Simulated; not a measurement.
# Bands by layer and vacuum level of bilayer GeS2, part 3 of 3

Aim: the bands that angle-resolved photoemission would see on bilayer GeS2, and the vacuum level.

DFT, PBEsol, plane-wave PAW, default files, scalar-relativistic.

So far, gap on the k-mesh (eV): step 3 (relaxation) 1.20; step 4 (bands by layer) 1.20.

## Step 5: A slab without images along the normal

Cutting the Coulomb interaction along the normal removes the images by another route.

Input file input.yaml:

```yaml
crystal:
  lattice:
    - [3.48734955, 0.0, 0.0]
    - [0.0, 3.48734955, 0.0]
    - [0.0, 0.0, 23.5001846401]
  atoms:
    - { symbol: S, position: [0.5, 0.0, 0.6699796328] }
    - { symbol: Ge, position: [0.5, 0.5, 0.6099878731] }
    - { symbol: S, position: [0.0, 0.5, 0.5499375558] }
    - { symbol: S, position: [0.5, 0.0, 0.4500624442] }
    - { symbol: Ge, position: [0.0, 0.0, 0.3900121269] }
    - { symbol: S, position: [0.0, 0.5, 0.3300203672] }
  periodic: [true, true, false]
kpoints:
  mp_grid: { grid: [8, 8, 1] }
scf:
  occupations: { method: fermi_dirac, width: 0.02 }
  n_extra_bands: 8
hamiltonian:
  xc: pbesol
  pseudopotentials: { kind: paw }
output:
  forces: true
  write_potential: true
  volumetric_format: []
  dos:
    projected: true
    de: 0.05
    e_range: [-30, 12]
    method: { smearing: { sigma: 0.12, scheme: gaussian } }
```

Started as:

```bash
> dft run input.yaml --threads 2 --pin off --max-ram 4096MiB --backend cpu --events-out ev --progress --plain --runs-dir out
```

Numbers of over 12 decimals in the logs are rounded to 6 here.

Output:

```text
Warning: crystal.periodic: the lattice vector that does not repeat stood 0.000° off the slab's normal, 23.500 Å along it as the deck builds it. The run solves the slab on a vector along the normal, 39.778 Å long, with every atom where it was (on the deck's vector they left 15.51 Å outside them, and the widest stretch free of ions among them is 2.35 Å). A fractional position that the run reports is one of the run's ce [...]
crystal.periodic: the lattice vector that does not repeat stood 0.000° off the slab's normal, 23.500 Å along it as the deck builds it. The run solves the slab on a vector along the normal, 39.778 Å long, with every atom where it was (on the deck's vector they left 15.51 Å outside them, and the widest stretch free of ions among them is 2.35 Å). A fractional position that the run reports is one of the run's cell, which [...]
[...]
Crystal: 6 atoms, lattice volume = 483.767 Å³
Basis set: ecut = 420 eV, 9361 PW (Γ), exchange–correlation on 48×48×540 points (8 copies of the dense FFT grid, shifted against one another)
Bands: 34, of which v1, the nominal top of the filled ones, is band 26 counted from 1 (25 counted from 0)
Symmetry: 8 space group operations
[...]
k-points: 25 of 64
[...]
SCF iter   1: F=—  HF=-12048.297542 eV  |F-HF|=—  |Δ(HF+E_count)|=         —  Δρ=2.12e-3  dr2=3.56e-2  ethr=1.77e-3  ⟨swp⟩=12.6  Hψ=5742  notcnv=0
[...]
SCF iter   9: F=-12048.287282 eV  HF=-12048.287282 eV  |F-HF|=2.63e-9  |Δ(HF+E_count)|=   6.05e-8  Δρ=2.70e-7  dr2=3.01e-10  ethr=9.66e-11  ⟨swp⟩=10.6  Hψ=6101  notcnv=0
SCF 1 converged in 9 iterations: F = -12048.287282 eV  dr2 = 3.01e-10
[...]
SCF converged after 9 iterations
Free energy (F): -12048.287282 eV
[...]
Internal energy: -12048.287282 eV  (E = F + TS)
E sigma→0 (E₀):  -12048.287282 eV
Fermi energy:    -5.054288 eV
[...]
--- Forces (eV/Å), atoms counted from 1 ---
  atom   1  S      0.00000000     0.00000000     0.05309128
  atom   2  Ge    -0.00000000     0.00000000     0.04784224
  atom   3  S      0.00000000     0.00000000     0.01611094
  atom   4  S      0.00000000     0.00000000    -0.01611094
  atom   5  Ge    -0.00000000     0.00000000    -0.04784224
  atom   6  S      0.00000000     0.00000000    -0.05309128
  max |Σ_I F_I| component: 6.94e-18 eV/Å
--- Band table (eV; the first three rows and the last of 25) ---
  k-point 0: bands = [... 22 lower, -6.4976, -6.1629, -6.0174, -5.8368, -4.4693, -4.0286, -3.7566, -3.6613, ... 4 higher]
  k-point 1: bands = [... 22 lower, -6.9064, -6.2493, -6.0956, -5.9747, -4.1949, -3.7131, -2.9605, -2.7685, ... 4 higher]
  k-point 2: bands = [... 22 lower, -7.4969, -6.7098, -5.9240, -5.8636, -4.1459, -3.5996, -1.7029, -1.5221, ... 4 higher]
  k-point 24: bands = [... 22 lower, -8.6974, -8.6974, -7.5499, -7.5499, -3.7230, -3.7230, -3.0271, -3.0271, ... 4 higher]
  ° read free of the cell's end (the report's vacuum.weakly_bound_levels)
```

It took 18 s on 2 threads of Arm Neoverse V2, shared host; peak memory 0.79 GiB; 36 s of CPU time.

Numbers from this step:

```
Fermi energy                     : -5.054 eV
ionisation potential, upper face : 5.665 eV
ionisation potential, lower face : 5.665 eV
```

The DOS has structure finer than the step of the table below, so its rows give means over 1 eV, whole bins alone (the curve runs from -27.0 to 4.79 eV). Peaks (eV: height): total -25.1: 83.3; S 3p -3.7: 5.11, -3.1: 4.70, -1.9: 5.58, -0.5: 4.55; S 3s -13.8: 1.69, -12.4: 7.22; Ge 4p -12.4: 1.93, -3.7: 1.68, 3.7: 1.68, 4.2: 3.06; Ge 4s -14.3: 0.589, -13.8: 0.757, -8.1: 1.09, 2.3: 1.52.

DOS against E, zero at the valence-band maximum; means over each step; values in states/eV/cell:

```tsv
E (eV)	total	S 3p	S 3s	Ge 4p	Ge 4s	Ge 3d
-26	0.00189	0	0	0	0	0.00188
-25	20.0	0.0188	0.0142	0.00167	1.7e-4	20.0
-24	0	0	0	0	0	0
-23	0	0	0	0	0	0
-22	0	0	0	0	0	0
-21	0	0	0	0	0	0
-20	0	0	0	0	0	0
-19	0	0	0	0	0	0
-18	0	0	0	0	0	0
-17	0	0	0	0	0	0
-16	0	0	0	0	0	0
-15	0.511	0.0291	0.286	0.0215	0.172	9.6e-5
-14	2.02	0.130	1.15	0.184	0.549	0.00178
-13	2.64	0.0826	1.82	0.483	0.234	0.00560
-12	2.83	0.0344	2.20	0.559	0.0169	0.00772
-11	0	0	0	0	0	0
-10	0.0372	0.0141	0	0	0.0228	0
-9	0.734	0.255	0.0951	0.0293	0.348	5.2e-4
-8	1.73	0.611	0.321	0.185	0.590	8.4e-4
-7	1.18	0.439	0.306	0.0614	0.364	5.7e-4
-6	0.360	0.143	0.110	0.0198	0.0847	1.4e-4
-5	2.69	1.66	0.116	0.848	0.0262	0.00122
-4	4.24	2.83	0.264	1.05	0.0389	0.00304
-3	4.61	3.58	0.183	0.762	0.0257	0.00432
-2	3.79	3.49	0.0837	0.137	0.0154	0.00293
-1	3.14	3.02	0.0316	0.0432	0.00362	0.00193
0	1.50	1.46	0.00251	0.0195	3.2e-4	8.2e-4
1	0.227	0.0868	0.0272	0.0302	0.0692	0
2	2.94	1.42	0.150	0.309	0.848	7.3e-4
3	1.93	0.737	0.136	0.528	0.315	5.5e-4
4	4.14	1.25	0.189	1.88	0.0823	0.00120
```

Maxima picked by a test of local sharpness, so broad peaks and shoulders can be missing; peaks within 0.45 eV of a curve's cut are left out. Valence peaks, by row:

```tsv
photon energy (eV)	binding energy (eV)	height (% of the maximum within 13 eV)	main shell	its share (%)
100	25.09	777	Ge 3d	99.95
100	12.49	51.17	S 3s	80.44
100	8.139	25.93	S 3p	46.58
100	7.089	20.96	S 3p	45.91
100	3.689	82.19	S 3p	86.95
100	2.989	91.73	S 3p	90.2
100	1.839	100	S 3p	95.04
100	1.139	72.95	S 3p	95.77
100	0.4888	87.25	S 3p	97.21
1487	25.09	486.8	Ge 3d	99.87
1487	12.49	100	S 3s	83.53
1487	8.139	39.04	Ge 4s	41.27
1487	7.139	29.99	S 3s	38.69
1487	4.739	40.02	S 3p	44.87
1487	3.739	64.93	S 3p	53
1487	3.039	62.74	S 3p	61.72
1487	1.839	55.44	S 3p	82.19
1487	1.139	38.44	S 3p	87.51
1487	0.4888	43.75	S 3p	92.23
9252	25.09	42.62	Ge 3d	98.49
9252	12.49	100	S 3s	86.29
9252	8.189	49.93	Ge 4s	68.08
9252	3.739	32.13	S 3s	34.26
9252	3.139	27.7	S 3s	35.17
9252	1.889	17.69	S 3p	50.31
9252	0.4888	10.25	S 3p	77.33
```

From the valence-band maximum. The planar mean, electrostatic potential by z:

z (Å), planar mean, electrostatic potential (eV) and a bar from the least value:
```
        0       5.67 ##############################
        1       5.67 ##############################
        2       5.67 ##############################
        3       5.67 ##############################
        4       5.67 ##############################
        5       5.66 ##############################
        6       5.53 ##############################
        7       2.17 #####################
        8      -4.48 ####
        9      -6.06 
       10      -4.00 #####
       11      -1.92 ###########
       12       3.29 ########################
       13      -4.40 ####
       14      -5.33 ##
       15      -3.95 #####
       16      -3.19 #######
       17       4.98 ############################
       18       5.64 ##############################
       19       5.66 ##############################
       20       5.67 ##############################
       21       5.67 ##############################
       22       5.67 ##############################
       23       5.67 ##############################
       24       5.67 ##############################
       25       5.67 ##############################
       26       5.67 ##############################
       27       5.67 ##############################
       28       5.67 ##############################
       29       5.67 ##############################
       30       5.67 ##############################
       31       5.67 ##############################
       32       5.67 ##############################
       33       5.67 ##############################
       34       5.67 ##############################
       35       5.67 ##############################
       36       5.67 ##############################
       37       5.67 ##############################
       38       5.67 ##############################
       39       5.67 ##############################
```

Spectra as before, but with a recipe of its own (widths, and in some runs the light), which changes peak heights and what is resolved: Gaussian 0.2 eV, Lorentzian 0.05 eV plus 0.08 times the binding energy, linear light, analyser at 54.7°, emission 0° from the normal, Fermi edge at 300 K; some photon energies differ too.

Side by side:

```tsv
quantity	this run	base run	difference
ionisation potential, upper face (eV)	5.6655	5.6656	-1.0e-4
gap on the k-mesh (eV)	1.1962	1.1963	-6.5e-5
```

The ionisation potential, upper vacuum level less the lowest empty level (Kohn–Sham affinity) and gap on the k-mesh move by 0.00 eV at most against the base run, and the converged energy is the same to the last digits.

## Step 6: Maps in the surface zone

Analysers record intensity over the zone at fixed energy, so the same weights are taken on a square grid of wave vectors.

input.yaml: that of step 5 with these lines changed.

```diff
@@ -12,3 +12,2 @@
     - { symbol: S, position: [0.0, 0.5, 0.3300203672] }
-  periodic: [true, true, false]
 kpoints:
@@ -25,6 +24,18 @@
   volumetric_format: []
-  dos:
-    projected: true
-    de: 0.05
-    e_range: [-30, 12]
-    method: { smearing: { sigma: 0.12, scheme: gaussian } }
+  eigenstates:
+    kpoints:
+      - [0.3800327, 0.3800327, 0.0]
+      - [0.4420294, 0.3800327, 0.0]
+      - [-0.4959738, 0.3800327, 0.0]
+      - [-0.4339771, 0.3800327, 0.0]
+      - [-0.3719804, 0.3800327, 0.0]
+      - [-0.3099837, 0.3800327, 0.0]
+      # [... 113 more points ...]
+      - [-0.0619967, 0.0, 0.0]
+      - [0.0, 0.0, 0.0]
+    e_range: [-3.0, 1.5]
+    unfold:
+      supercell_matrix: [[1, 0, 0], [0, 1, 0], [0, 0, 1]]
+      layers:
+        axis: 3
+        edges: [0.148935, 0.408826, 0.45516, 0.54484, 0.591174, 0.851065]
```

Output:

```text
[...]
Crystal: 6 atoms, lattice volume = 285.800 Å³
Basis set: ecut = 420 eV, 5539 PW (Γ), exchange–correlation on 48×48×320 points (8 copies of the dense FFT grid, shifted against one another)
Bands: 34, of which v1, the nominal top of the filled ones, is band 26 counted from 1 (25 counted from 0)
Symmetry: 8 space group operations
[...]
k-points: 25 of 64
[...]
SCF iter   1: F=—  HF=-12048.295625 eV  |F-HF|=—  |Δ(HF+E_count)|=         —  Δρ=2.70e-3  dr2=3.36e-2  ethr=1.77e-3  ⟨swp⟩=7.9  Hψ=4233  notcnv=0  defer=2
[...]
SCF iter   7: F=-12048.287282 eV  HF=-12048.287282 eV  |F-HF|=1.08e-7  |Δ(HF+E_count)|=   3.79e-7  Δρ=3.84e-6  dr2=3.53e-8  ethr=1.92e-10  ⟨swp⟩=15.2  Hψ=6865  notcnv=0
SCF 1 converged in 7 iterations: F = -12048.287282 eV  dr2 = 3.53e-8
[...]
SCF converged after 7 iterations
Free energy (F): -12048.287282 eV
[...]
Internal energy: -12048.287282 eV  (E = F + TS)
E sigma→0 (E₀):  -12048.287282 eV
Fermi energy:    0.192432 eV
[...]
--- Forces (eV/Å), atoms counted from 1 ---
  atom   1  S      0.00000000     0.00000000     0.05311458
  atom   2  Ge     0.00000000     0.00000000     0.04779414
  atom   3  S      0.00000000     0.00000000     0.01615281
  atom   4  S      0.00000000     0.00000000    -0.01615281
  atom   5  Ge     0.00000000     0.00000000    -0.04779414
  atom   6  S      0.00000000     0.00000000    -0.05311458
  max |Σ_I F_I| component: 0.00e0 eV/Å
--- Band table (eV; the first three rows and the last of 25) ---
  k-point 0: bands = [... 22 lower, -1.2508, -0.9162, -0.7707, -0.5901, 0.7775, 1.2182, 1.4901, 1.5855, ... 4 higher]
  k-point 1: bands = [... 22 lower, -1.6597, -1.0026, -0.8489, -0.7280, 1.0519, 1.5336, 2.2862, 2.4783, ... 4 higher]
  k-point 2: bands = [... 22 lower, -2.2502, -1.4631, -0.6773, -0.6170, 1.1008, 1.6472, 3.5439, 3.7246, ... 4 higher]
  k-point 24: bands = [... 22 lower, -3.4507, -3.4507, -2.3032, -2.3032, 1.5237, 1.5237, 2.2197, 2.2197, ... 4 higher]
```

Elapsed: 26 s, on 2 threads; peak memory 0.83 GiB.

Numbers from this step:

| Property | Result |
| --- | --- |
| Fermi energy | 0.1924 eV |
| ionisation potential, upper face | 5.666 eV |
| ionisation potential, lower face | 5.666 eV |

A(k, E = -0.30 eV), top over kx and ky. Zero: valence-band maximum; centre [0, 0, 0]; axes [1, 0, 0], [0, 1, 0].

Ten even steps from '0' (0.01 eV⁻¹) to '9' (2.46 eV⁻¹):
```
000000003515300000000
000000005313500000000
000000005212500000000
000000005313500000000
000000003525300000000
000000002939200000000
000000001989100000000
000000001595100000000
000000001373100000000
000000001373100000000
000000000252000000000
000000001373100000000
000000001373100000000
000000001595100000000
000000001989100000000
000000002939200000000
000000003525300000000
000000005313500000000
000000005212500000000
000000005313500000000
000000003515300000000
```
Columns: kx (Å⁻¹) from -1.12 to 1.12; rows upwards: ky (Å⁻¹) from -1.12 to 1.12.

A(k, E = -0.80 eV), top over kx and ky. Zero: valence-band maximum; centre [0, 0, 0]; axes [1, 0, 0], [0, 1, 0].

Values in eV⁻¹, 12 rows by 16 columns, each cell a mean:
```
0.03 0.02 0.02 0.04 0.20 1.16 0.36 0.09 0.09 0.36 1.16 0.20 0.04 0.02 0.02 0.03
0.03 0.02 0.02 0.04 0.15 1.75 0.42 0.08 0.08 0.42 1.75 0.15 0.04 0.02 0.02 0.03
0.03 0.02 0.02 0.05 0.24 1.04 0.36 0.10 0.10 0.36 1.04 0.24 0.05 0.02 0.02 0.03
0.06 0.03 0.03 0.10 0.44 0.89 0.46 0.17 0.17 0.46 0.89 0.44 0.10 0.03 0.03 0.06
0.20 0.12 0.14 0.21 0.21 0.84 0.63 0.44 0.44 0.63 0.84 0.21 0.21 0.14 0.12 0.20
0.05 0.03 0.03 0.07 0.20 0.91 0.92 0.46 0.46 0.92 0.91 0.20 0.07 0.03 0.03 0.05
0.05 0.03 0.03 0.07 0.20 0.91 0.92 0.46 0.46 0.92 0.91 0.20 0.07 0.03 0.03 0.05
0.20 0.12 0.14 0.21 0.21 0.84 0.63 0.44 0.44 0.63 0.84 0.21 0.21 0.14 0.12 0.20
0.06 0.03 0.03 0.10 0.44 0.89 0.46 0.17 0.17 0.46 0.89 0.44 0.10 0.03 0.03 0.06
0.03 0.02 0.02 0.05 0.24 1.04 0.36 0.10 0.10 0.36 1.04 0.24 0.05 0.02 0.02 0.03
0.03 0.02 0.02 0.04 0.15 1.75 0.42 0.08 0.08 0.42 1.75 0.15 0.04 0.02 0.02 0.03
0.03 0.02 0.02 0.04 0.20 1.16 0.36 0.09 0.09 0.36 1.16 0.20 0.04 0.02 0.02 0.03
```
Columns: kx (Å⁻¹) from -1.12 to 1.12; rows upwards: ky (Å⁻¹) from -1.12 to 1.12.

Levels are drawn here with a half width of 0.1 eV, so heights of A(k,E) don't compare between steps with other widths.

In the map at -0.30 eV the intensity peaks 0.57 Å⁻¹ from the map's centre (the map runs past the first zone), and 15 % of the points pass 30 % of that peak; the grid step of 0.11 Å⁻¹ is coarse against sharp contours.

## Step 7: Summary of results

```
ionisation potential          : 5.67 eV
electron affinity (Kohn–Sham) : 4.47 eV
```

What this shows: The valence top of bilayer GeS2 lies 5.67 eV below the vacuum and the lowest empty level 4.47 eV. The gap on the path is indirect, from a point between Γ and X to Γ. The scalar-relativistic gap is 0.17 eV wider than in the crystal as given, the usual direction, since the bands that disperse along the stacking narrow in few sheets; relaxation of the sheet may add to it. At 1486.7 eV the valence spectrum has its highest listed peaks within 13 eV at 1.9 eV (S 3p), 3.1 eV (S 3p), 3.7 eV (S 3p), 8.1 eV (mixed, Ge 4s leading) and 12.4 eV (S 3s), and the deeper Ge 3d line at 25.1 eV is higher still (without the spin–orbit splitting that a measurement shows). The shell named is the one with most of the intensity, cross sections included, not always the one with most states there. In the main run, from 1486.7 eV towards hard X-rays the S 3s share grows by 29 points, as its cross section falls more slowly with photon energy than those of the shells it gains on. With Coulomb interaction cut along the normal, the ionisation potential stays within 0.02 eV. The structure comes from a computed Materials Project entry, not from a measurement. Semilocal functionals put filled localised shells such as Ge 3d too near the top of the filled states. The affinity uses the Kohn–Sham gap, which is too small, so the true affinity is lower and the true ionisation potential usually higher.

[Logs are printed without paths, hosts, clocks, repeated set-up lines and the standing remarks that a program may print on its own settings, such as how far it seeks lower states.]

[Hosts, paths, dates, database ids (printed as entryN), source tags and the programs' standing remarks are cut or masked in the printed files.]

[Maps of the electrostatic potential energy from the program leave out the sawtooth potential of an applied field or a dipole correction, so their vacuum need not be flat; work functions include it.]
